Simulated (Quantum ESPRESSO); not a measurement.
**PrAl3: parallel and opposed starts**

Aim: find out which collinear order of PrAl3 costs least.

Calculated with Quantum ESPRESSO 7.5; PBE with U = 3.6 eV on Pr f (atomic projectors); plane waves with SSSP 1.3 efficiency PBE potentials, no spin-orbit coupling.

### 1. Starting point

Symmetry: Pm-3m, No. 221, cubic system. Conventional cell: a = 4.380 Å, b = 4.380 Å, c = 4.380 Å, α = 90.00°, β = 90.00°, γ = 90.00°. Nearest to Pr lie 12 Al at 3.10 Å. Nearest to Al lie 4 Pr at 3.10 Å and 8 Al at 3.10 Å. Farther neighbours are not listed.

As a file:

```cif
data_structure
_symmetry_space_group_name_H-M 'Pm-3m'
_symmetry_Int_Tables_number 221
_cell_length_a 4.3803
_cell_length_b 4.3803
_cell_length_c 4.3803
_cell_angle_alpha 90.000
_cell_angle_beta 90.000
_cell_angle_gamma 90.000
_cell_volume 84.05
loop_
_atom_site_label
_atom_site_type_symbol
_atom_site_symmetry_multiplicity
_atom_site_Wyckoff_symbol
_atom_site_fract_x
_atom_site_fract_y
_atom_site_fract_z
_atom_site_occupancy
Pr1 Pr 1 a 0.00000 0.00000 0.00000 1
Al1 Al 3 c 0.00000 0.50000 0.50000 1
```

The cell comes from Materials Project 2023-11-01, a database of computed structures, and need not be the stable phase.

### 2. Run 1 (ferro +)

The signs are those of the starting moments on the seeded atoms, the atoms that are given a moment.

pw.in

```
&CONTROL
  calculation = 'scf'
  prefix = 'pwscf'
  outdir = './tmp'
  pseudo_dir = './pseudo'
  disk_io = 'nowf'
/
&SYSTEM
  ibrav = 0
  celldm(1) = 8
  nat = 4
  ntyp = 2
  ecutwfc = 50
  ecutrho = 400
  nbnd = 20
  occupations = 'smearing'
  smearing = 'fd'
  degauss = 0.00734986
  nspin = 2
  starting_magnetization(1) = 0.1538
  starting_magnetization(2) = 0
/
&ELECTRONS
  conv_thr = 8d-09
  electron_maxstep = 150
  mixing_beta = 0.3
/
ATOMIC_SPECIES
Pr    140.9077 Pr.paw.z_13.atompaw.wentzcovitch.v1.2.upf
Al     26.9815 Al.pbe-n-kjpaw_psl.1.0.0.UPF
CELL_PARAMETERS alat
   1.0347008784934    0.0000000000000    0.0000000000000
   0.0000000000000    1.0347008784934    0.0000000000000
   0.0000000000000    0.0000000000000    1.0347008784934
ATOMIC_POSITIONS crystal
Pr      0.0000000000    0.0000000000    0.0000000000
Al      0.0000000000    0.5000000000    0.5000000000
Al      0.5000000000    0.0000000000    0.5000000000
Al      0.5000000000    0.5000000000    0.0000000000
K_POINTS automatic
6 6 6 0 0 0
HUBBARD {atomic}
U Pr-4f 3.6000
```

Launch:

```sh
OMP_NUM_THREADS=1 mpirun -n 2 pw.x -nk 2 -in pw.in > pw.out
```

What it wrote:

```text
Program PWSCF v.7.5 starts

     file Pr.paw.z_13.atompaw.wentzcovitch.v1.2.upf: wavefunction(s)  6S 0P 5D 0D 0F renormalized
     file Al.pbe-n-kjpaw_psl.1.0.0.UPF: wavefunction(s)  3S 3P renormalized
     Message from routine setup:
     using ibrav=0 with symmetry is DISCOURAGED, use correct ibrav instead

     K-points division:     npool     =       2
     Subspace diagonalization in iterative solution of the eigenvalue problem:

     G-vector sticks info
     --------------------
     sticks:   dense  smooth     PW     G-vecs:    dense   smooth      PW
     Sum        2185    1093    325                76813    27201    4385

     Using Slab Decomposition

     bravais-lattice index     =            0
     lattice parameter (alat)  =       8.0000  a.u.
     unit-cell volume          =     567.1715 (a.u.)^3
     number of atoms/cell      =            4
     number of atomic types    =            2
     number of electrons       =        22.00
     number of Kohn-Sham states=           20
     kinetic-energy cutoff     =      50.0000  Ry
     charge density cutoff     =     400.0000  Ry
     scf convergence threshold =      8.0E-09
     mixing beta               =       0.3000
     number of iterations used =            8  plain     mixing
     Exchange-correlation= SLA  PW   PBX  PBC
                           (   1   4   3   4   0   0   0)
     Hubbard projectors: atomic
     Hubbard parameters of DFT+U (Dudarev formulation) in eV:
     U(Pr-4f) =  3.6000

     Internal variables: lda_plus_u =T, lda_plus_u_kind = 0

     Internal variables: orbital_resolved =F, hub_pot_fix =F, apply_U = F

     celldm(1)=   8.000000  celldm(2)=   0.000000  celldm(3)=   0.000000
     celldm(4)=   0.000000  celldm(5)=   0.000000  celldm(6)=   0.000000

     crystal axes: (cart. coord. in units of alat)
               a(1) = (   1.034701   0.000000   0.000000 )
               a(2) = (   0.000000   1.034701   0.000000 )
               a(3) = (   0.000000   0.000000   1.034701 )

     reciprocal axes: (cart. coord. in units 2 pi/alat)
               b(1) = (  0.966463  0.000000  0.000000 )
               b(2) = (  0.000000  0.966463  0.000000 )
               b(3) = (  0.000000  0.000000  0.966463 )

     PseudoPot. # 1 for Pr read from file:
     Pr.paw.z_13.atompaw.wentzcovitch.v1.2.upf
     Pseudo is Projector augmented-wave + core cor, Zval = 13.0
     Generated using ATOMPAW code
     Shape of augmentation charge: BESSEL
     Using radial grid of 1103 points,  8 beta functions with:
                l(1) =   0
                l(2) =   0
                l(3) =   1
                l(4) =   1
                l(5) =   2
                l(6) =   2
                l(7) =   3
                l(8) =   3
     Q(r) pseudized with 0 coefficients

     PseudoPot. # 2 for Al read from file:
     Al.pbe-n-kjpaw_psl.1.0.0.UPF
     Pseudo is Projector augmented-wave + core cor, Zval =  3.0
     Generated using "atomic" code by A. Dal Corso  v.5.1
     Shape of augmentation charge: PSQ
     Using radial grid of 1135 points,  6 beta functions with:
                l(1) =   0
                l(2) =   0
                l(3) =   1
                l(4) =   1
                l(5) =   2
                l(6) =   2
     Q(r) pseudized with 0 coefficients

     atomic species   valence    mass     pseudopotential
     Pr               13.00   140.90770     Pr( 1.00)
     Al                3.00    26.98150     Al( 1.00)

     Starting magnetic structure
     atomic species   magnetization
     Pr              0.154
     Al              0.000

     48 Sym. Ops., with inversion, found

   Cartesian axes

     site n.     atom                  positions (alat units)
         1        Pr     tau(   1) = (   0.0000000   0.0000000   0.0000000  )
         2        Al     tau(   2) = (   0.0000000   0.5173504   0.5173504  )
         3        Al     tau(   3) = (   0.5173504   0.0000000   0.5173504  )
         4        Al     tau(   4) = (   0.5173504   0.5173504   0.0000000  )

     number of k points=    20  Fermi-Dirac smearing, width (Ry)=  0.0073
                       cart. coord. in units 2pi/alat
        k(    1) = (   0.0000000   0.0000000   0.0000000), wk =   0.0046296
        k(    2) = (   0.0000000   0.0000000   0.1610771), wk =   0.0277778
        k(    3) = (   0.0000000   0.0000000   0.3221543), wk =   0.0277778
        k(    4) = (   0.0000000   0.0000000  -0.4832314), wk =   0.0138889
        k(    5) = (   0.0000000   0.1610771   0.1610771), wk =   0.0555556
        [... 15 further k-points ...]

     Dense  grid:    76813 G-vectors     FFT dimensions: (  54,  54,  54)

     Smooth grid:    27201 G-vectors     FFT dimensions: (  40,  40,  40)

     Generating pointlists ...
     new r_m :   0.3018 (alat units)  2.4144 (a.u.) for type    1
     new r_m :   0.3018 (alat units)  2.4144 (a.u.) for type    2

     Initial potential from superposition of free atoms

     starting charge      21.9857, renormalised to      22.0000

     STARTING HUBBARD OCCUPATIONS:

     =================== HUBBARD OCCUPATIONS ===================
     ------------------------ ATOM    1 ------------------------
     Tr[ns(  1)] (up, down, total) =   2.00000  0.00000  2.00000
     Atomic magnetic moment for atom   1 =   2.00000
     [... lines left out ...]
     Number of occupied Hubbard levels =    2.0000

     Atomic wfc used for Hubbard projectors are NOT orthogonalized

     Starting wfcs are   44 randomized atomic wfcs
     Checking if some PAW data can be deallocated...

     Self-consistent Calculation

     iteration #  1     ecut=    50.00 Ry     beta= 0.30
     Davidson diagonalization with overlap
     ethr =  1.00E-02,  avg # of iterations =  2.0

     =================== HUBBARD OCCUPATIONS ===================
     ------------------------ ATOM    1 ------------------------
     Tr[ns(  1)] (up, down, total) =   1.46045  0.08345  1.54390
     Atomic magnetic moment for atom   1 =   1.37700
     [... lines left out ...]
     Number of occupied Hubbard levels =    1.5439

     total energy              =    -626.64271684 Ry
     estimated scf accuracy    <       0.23027904 Ry

     total magnetization       =     1.68 Bohr mag/cell
     absolute magnetization    =     1.68 Bohr mag/cell

     iteration #  2     ecut=    50.00 Ry     beta= 0.30
     Davidson diagonalization with overlap
     ethr =  1.05E-03,  avg # of iterations =  3.0

     total energy              =    -626.56123280 Ry
     estimated scf accuracy    <       4.00236008 Ry

     total magnetization       =     4.84 Bohr mag/cell
     absolute magnetization    =     4.85 Bohr mag/cell

     iteration #  3     ecut=    50.00 Ry     beta= 0.30
     Davidson diagonalization with overlap
     ethr =  1.05E-03,  avg # of iterations =  1.6

     total energy              =    -626.77921153 Ry
     estimated scf accuracy    <       0.07908727 Ry

     total magnetization       =     2.17 Bohr mag/cell
     absolute magnetization    =     2.17 Bohr mag/cell

     [... further iterations left out ...]

     iteration # 16     ecut=    50.00 Ry     beta= 0.30
     Davidson diagonalization with overlap
     ethr =  1.64E-09,  avg # of iterations =  1.9

     total energy              =    -626.87078667 Ry
     estimated scf accuracy    <       0.00000007 Ry

     total magnetization       =     2.49 Bohr mag/cell
     absolute magnetization    =     2.52 Bohr mag/cell

     iteration # 17     ecut=    50.00 Ry     beta= 0.30
     Davidson diagonalization with overlap
     ethr =  3.36E-10,  avg # of iterations =  3.1

     total energy              =    -626.87078669 Ry
     estimated scf accuracy    <       0.00000003 Ry

     total magnetization       =     2.49 Bohr mag/cell
     absolute magnetization    =     2.52 Bohr mag/cell

     iteration # 18     ecut=    50.00 Ry     beta= 0.30
     Davidson diagonalization with overlap
     ethr =  1.35E-10,  avg # of iterations =  1.8

     total energy              =    -626.87078669 Ry
     estimated scf accuracy    <          9.2E-09 Ry

     total magnetization       =     2.49 Bohr mag/cell
     absolute magnetization    =     2.52 Bohr mag/cell

     iteration # 19     ecut=    50.00 Ry     beta= 0.30
     Davidson diagonalization with overlap
     ethr =  4.19E-11,  avg # of iterations =  4.9

     Magnetic moment per site  (integrated on atomic sphere of radius R)
     atom   1 (R=0.302)  charge= 10.6717  magn=  2.2199
     atom   2 (R=0.302)  charge=  2.0107  magn=  0.0385
     atom   3 (R=0.302)  charge=  2.0107  magn=  0.0385
     atom   4 (R=0.302)  charge=  2.0107  magn=  0.0385

     End of self-consistent calculation

     =================== HUBBARD OCCUPATIONS ===================
     ------------------------ ATOM    1 ------------------------
     Tr[ns(  1)] (up, down, total) =   2.33770  0.03729  2.37499
     Atomic magnetic moment for atom   1 =   2.30040
     [... lines left out ...]
     Number of occupied Hubbard levels =    2.3750

     [... lines left out ...]
     the Fermi energy is     8.8907 ev

!    total energy              =    -626.87078669 Ry
     total all-electron energy =     -1965.299131 Ry
     estimated scf accuracy    <          1.3E-09 Ry
     smearing contrib. (-TS)   =      -0.00970535 Ry
     internal energy E=F+TS    =    -626.86108135 Ry

     The total energy is F=E-TS. E is the sum of the following terms:
     one-electron contribution =     -20.32816845 Ry
     hartree contribution      =      24.27831932 Ry
     xc contribution           =     -19.89811789 Ry
     ewald contribution        =     -87.44997251 Ry
     Hubbard energy            =       0.07898918 Ry
     one-center paw contrib.   =    -523.54213100 Ry

     total magnetization       =     2.49 Bohr mag/cell
     absolute magnetization    =     2.52 Bohr mag/cell

     convergence has been achieved in  19 iterations

=------------------------------------------------------------------------------=
   JOB DONE.
=------------------------------------------------------------------------------=
```

The job ended after 90 s (2 MPI ranks of Arm Neoverse V2, shared host; peak memory 0.92 GiB).

Spin moment in the atom's sphere by atom:

| atom | spin moment in the atom's sphere (μB) |
| --- | --- |
| Pr1 | 2.22 |
| Al2 | 0.04 |
| Al3 | 0.04 |
| Al4 | 0.04 |

This step gave:

- smearing term TS: 0.1320 eV
- magnetization: 2.486 μB
- absolute magnetization: 2.523 μB
- final state: ferromagnetic

Spin density in the ac plane at fractional y = 0.000, with atoms of Pr and Al within 0.2 Å of it.

Ten even steps from '0' (0.0 e/Å³) to '9' (2.7 e/Å³), each cell a mean:
```
85100000000027
22100000000012
00000000000000
00000000000000
00000000000000
00000000000000
00000000000000
00000000000000
00000000000000
00000000000000
00000000000000
01000000000011
54100000000025
95000000000028
```
Columns run along a (4.4 Å), rows up along c (4.4 Å). Atoms in or near the plane, at fractional coordinates: Pr at (0.00, 0.00), Al at (0.50, 0.50).

Valence density in the ac plane at fractional y = 0.000, with atoms of Pr and Al within 0.2 Å of it. It is the smooth field of the valence electrons, not physical close to the nuclei.

Ten even steps from '0' (0.1 e/Å³) to '9' (3.7 e/Å³), each cell a mean:
```
98410000000279
76310000000157
32100000000012
00000000000000
00000000000000
00000000000000
00000000000000
00000000000000
00000000000000
00000000000000
11000000000011
54200000000134
88410000000268
98510000000379
```
Columns run along a (4.4 Å), rows up along c (4.4 Å). Atoms in or near the plane, at fractional coordinates: Pr at (0.00, 0.00), Al at (0.50, 0.50).

(Part 1 of 3 ends here.)

[Logs and program files are shortened in this print: banners, set-up blocks, solver, clock and traceback lines can be left out without a mark of their own.]

[Logs are printed without paths, hosts, clocks, repeated set-up lines and the standing remarks that a program may print on its own settings, such as how far it seeks lower states.]

[Hosts, paths, dates, database ids (printed as entryN), source tags and the programs' standing remarks are cut or masked in the printed files.]

[Where a cell is said to come from a database of computed structures, the database is the Materials Project.]
